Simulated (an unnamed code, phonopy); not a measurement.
# Grüneisen parameter of the lowest zone-centre optical mode of CeO₂: a power law against a soft-mode law

Ceria, CeO₂, serves as a catalyst support and an oxygen-ion conductor. Its lowest optical mode at the zone centre moves cerium against oxygen and is polar, so its softening raises the lattice part of the dielectric constant. Anyone who strains or heats the crystal needs to know how fast this frequency falls with volume, and which law to use between computed volumes. Five volumes are fitted here and a sixth, at 1.03 V₀, is held back as a test. The first attempt at the Grüneisen parameter contains an error, which is found and corrected further on.

## Two laws for one mode

The mode Grüneisen parameter is defined by

γ = −d ln ω/d ln V.

The first approximation is that γ is constant. Integrating d ln ω = −γ d ln V from V₀ to V gives

ln(ω/ω₀) = −γ ln(V/V₀), or ω = ω₀(V/V₀)^(−γ).

With X = 100 ln(V/V₀) and Y = 100 ln(ω/ω₀), this is a straight line of slope −γ.

The rival law starts from ω² = k/μ, a force constant over a mass. Cochran's picture makes k a short-range term less a long-range electrical term. Suppose that the first falls linearly with volume, at a rate C per unit of V/V₀, and that the second stays fixed. Then

ω² = ω₀² − (C/μ)(V/V₀ − 1).

At V₀ the definition gives γ₀ = C/(2μω₀²), hence

ω² = ω₀²[1 − 2γ₀(V/V₀ − 1)],

which vanishes at V/V₀ = 1 + 1/(2γ₀).

The laws part at second order. With t = ln(V/V₀), V/V₀ − 1 = t + t²/2 + …, and the soft-mode law becomes

ln(ω/ω₀) = ½ ln[1 − 2γ₀(t + t²/2)] ≈ −γ₀t − (γ₀/2 + γ₀²)t².

Differentiation gives γ ≈ γ₀ + γ₀(1 + 2γ₀)t. Thus dγ/d ln V is γ₀(1 + 2γ₀) for the soft-mode law and zero for the power law.

## The computed frequencies

All frequencies are harmonic and belong to the static lattice; V₀ is the volume of zero static pressure at this level of theory. The force constants come from linear response in unnamed-code runs, not from finite displacements of the atoms, and the starting structure was taken from the Crystallography Open Database. The macroscopic field is left out, so the mode is the transverse one.

| quantity | symbol | value | unit | origin |
| --- | --- | --- | --- | --- |
| withheld volume over V₀ | v^* | 1.03 | – | setting of the series |
| frequency at V₀ | ω_0 | 253.99 | cm⁻¹ | computed [1] |
| frequency at 0.97 V₀ (first fitted row) | ω_a | 278.11 | cm⁻¹ | computed [1] |
| frequency at 1.05 V₀ (last fitted row) | ω_b | 214.69 | cm⁻¹ | computed [1] |

[1] Computed: unnamed-code runs, post-processed by phonopy 4.10.0, DFT PBE, scalar-relativistic, plane waves, PAW.

Fitted rows; u = X less its mean, w = Y less its mean; the sums of the last two columns are S_xx and S_xy (computed: unnamed-code runs, post-processed by phonopy 4.10.0, DFT PBE, scalar-relativistic, plane waves, PAW):

| V/V₀ | ω (cm⁻¹) | P (GPa) | X | Y | u | w | u² | u·w |
| --- | --- | --- | --- | --- | --- | --- | --- | --- |
| 0.97 | 278.11 | 5.67 | −3.046 | 9.072 | −3.4082 | 10.6536 | 11.616 | −36.31 |
| 0.985 | 266.00 | 2.72 | −1.511 | 4.620 | −1.8732 | 6.2016 | 3.509 | −11.62 |
| 1 | 253.99 | 0.00 | 0.000 | 0.000 | −0.3622 | 1.5816 | 0.131 | −0.57 |
| 1.015 | 242.11 | −2.50 | 1.489 | −4.790 | 1.1268 | −3.2084 | 1.270 | −3.62 |
| 1.05 | 214.69 | −7.61 | 4.879 | −16.810 | 4.5168 | −15.2284 | 20.401 | −68.78 |
| sum |  |  | 1.811 | −7.908 |  |  | 36.927 | −120.90 |
| mean |  |  | 0.3622 | −1.5816 |  |  |  |  |

## Fitting the power law

Least squares minimises Σ(Y − a − bX)². Setting the derivative with respect to a to zero gives a = Ȳ − bX̄. Putting this back and differentiating with respect to b gives

b = S_xy/S_xx = (−120.90)/36.927 = −3.274

a = −1.5816 − (−3.274) × 0.3622 = −0.3958.

Residuals of the line, Y less (intercept + slope × X) (arithmetic):

| X | Y | line | residual |
| --- | --- | --- | --- |
| −3.046 | 9.072 | 9.5768 | −0.5048 |
| −1.511 | 4.620 | 4.5512 | 0.0688 |
| 0.000 | 0.000 | −0.3958 | 0.3958 |
| 1.489 | −4.790 | −5.2708 | 0.4808 |
| 4.879 | −16.810 | −16.3696 | −0.4404 |

Squaring the residuals, adding them, dividing by n − 2 = 3 and taking the root gives the scatter, s = 0.53. Since Y is 100 times a logarithm, this is about 0.53 % in frequency.

Now the Grüneisen parameter. The crystal is cubic, V goes as a³ with a the lattice constant, and so ln V = 3 ln a. The slope is converted with this factor of three:

γ = −3 × (−3.274) = 9.82.

For the pressure coefficient, B₀ = −dP/d ln V is taken from the rows on either side of V₀:

B₀ = −(−2.50 − 2.72)/ln(1.015/0.985) = 174 GPa.

Since dω = −γω d ln V and d ln V = −dP/B₀,

dω/dP = γω₀/B₀ = 9.82 × 253.99/174 = 14.3 cm⁻¹/GPa.

## The check that fails

A power law with this γ should still pass near the fitted rows. At 1.05 V₀, where X = 4.879, it gives Y of about −48. The table has −16.810, smaller by a factor of about three.

The fault is the conversion. X was already the logarithm of the volume, so the slope needed only a change of sign. Multiplying by three gives −d ln ω/d ln a, which equals 3γ. The corrected values are

γ = −(−3.274) = 3.27

dω/dP = 3.27 × 253.99/174 = 4.77 cm⁻¹/GPa.

The table offers a separate test: from 0.985 to 1.015 V₀ the frequency falls by about 24 cm⁻¹ while the pressure falls by 5.22 GPa, about 4.6 cm⁻¹/GPa.

## How γ changes with volume

The small remaining difference has a cause. The end rows lie below the fitted line and the middle rows above it, so γ isn't constant. Row-to-row slopes give γ of about 2.9 between the first two volumes, 3.1 across V₀, and 3.5 between the last two. The fitted 3.27 is an average over the range, slightly too high for V₀ itself.

From the first interval to the last, γ rises by about 0.65 while ln V, taken at the middle of each interval, rises by about 0.055, so dγ/d ln V is roughly 12. The soft-mode law with γ₀ = 3.1 requires about 22. The computed mode therefore stands about midway between the two laws.

## Predicting the withheld volume

For the power law,

X∗ = 100 ln(1.03) = 2.956

ω_pow = 253.99 × exp[(−0.3958 − 3.274 × 2.956)/100] = 229.65 cm⁻¹.

The variance of a predicted row is the sum of three parts: s² for the row itself, s²/n for the mean, and s²(X∗ − X̄)²/S_xx for the slope. Thus

σ_pred = 0.53 × √[1 + 1/5 + (2.956 − 0.3622)²/36.927] = 0.62,

or 0.62 % of ω. The scatter is mostly misfit, not random error, so this is a guide without a confidence level.

The soft-mode law is drawn through the first and last fitted rows:

c = (214.69² − 278.11²)/(1.05 − 0.97) = −3.907×10⁵ cm⁻²

ω_soft = √[214.69² + (−3.907×10⁵) × (1.03 − 1.05)] = 232.18 cm⁻¹.

This line reaches zero at

v_c = 1.05 − 214.69²/(−3.907×10⁵) = 1.17.

That is a far extrapolation. It measures how fast the force constant falls and doesn't predict an instability.

| quantity | this estimate | held against | unit | estimate less reference |
| --- | --- | --- | --- | --- |
| frequency at 1.03 V₀, power law | 229.65 | 230.31 (a) | cm⁻¹ | −0.66 (−0.3 %) |
| the same, soft-mode law | 232.18 | 230.31 (a) | cm⁻¹ | +1.9 (+0.8 %) |

(a) Full calculation of the withheld volume, by unnamed-code runs, post-processed by phonopy 4.10.0, DFT PBE, scalar-relativistic, plane waves, PAW.

## What the test decides

As the two lines were drawn, the power law comes nearer to the withheld frequency, and its miss is within the guide error. The reference is a full calculation at the same level, not a measurement.

That lead comes from the way the lines were drawn. The power law was fitted to five rows, the soft-mode law to two. A power law tied to the same two end rows would lie nearly half a per cent lower, as the end residuals show, and would miss by 0.7 to 0.8 %, about as much as its rival. The comparison can also be evened the other way, by a least-squares line of ω² against V/V₀ through all five fitted rows. The soft-mode law then misses the withheld frequency by about as much as the five-row power law, but on the high side instead of the low. The withheld volume lies in the interval where the residuals of both five-row lines change sign, which helps to keep both misses small. The test therefore doesn't choose between the laws. It supports either one, fitted to all five rows, as an interpolation formula at this volume, and neither as the true form.

The sign of the miss of the two-row soft-mode line follows from the fitted rows. Per unit of V/V₀, ω² falls by about 4.4×10⁵ cm⁻² between the first two rows and by only about 3.6×10⁵ cm⁻² between the last two. The curve therefore bends upward and lies below a straight line drawn between the end rows. A likely cause, not tested here, is that short-range repulsion weakens ever more slowly as the ions separate.

## The input that limits the accuracy

For use on real ceria, the limiting input is V₀. Frequency scales as V^(−γ), so 1 % in volume changes it by about 3 %. This functional tends to make cells too large, commonly by a few per cent in volume, which lowers the frequency by up to about a tenth, far more than any miss above. Because γ itself rises with volume, a cell 3 % too large also raises γ by 0.3 to 0.4. An error that multiplies all the frequencies by the same factor cancels from γ.

Measured cost of this study's runs, whether or not they are used above (unnamed code, PBE, CeO2, 3 atoms, cutoff 420 eV), all on 4 threads of Arm Neoverse V2, shared host:

| run | k-mesh | q-mesh | runs | wall time |
| --- | --- | --- | --- | --- |
| cell relaxation | 10×10×10 | – | 1 | 4.5 s |
| cell relaxation | 12×12×12 | – | 1 | 3.1 s |
| DFPT phonons | 12×12×12 | 4×4×4 | 6 | 5.5 to 6.6 min each |
| SCF | 12×12×12 | – | 5 | 0.76 to 1.1 s each |
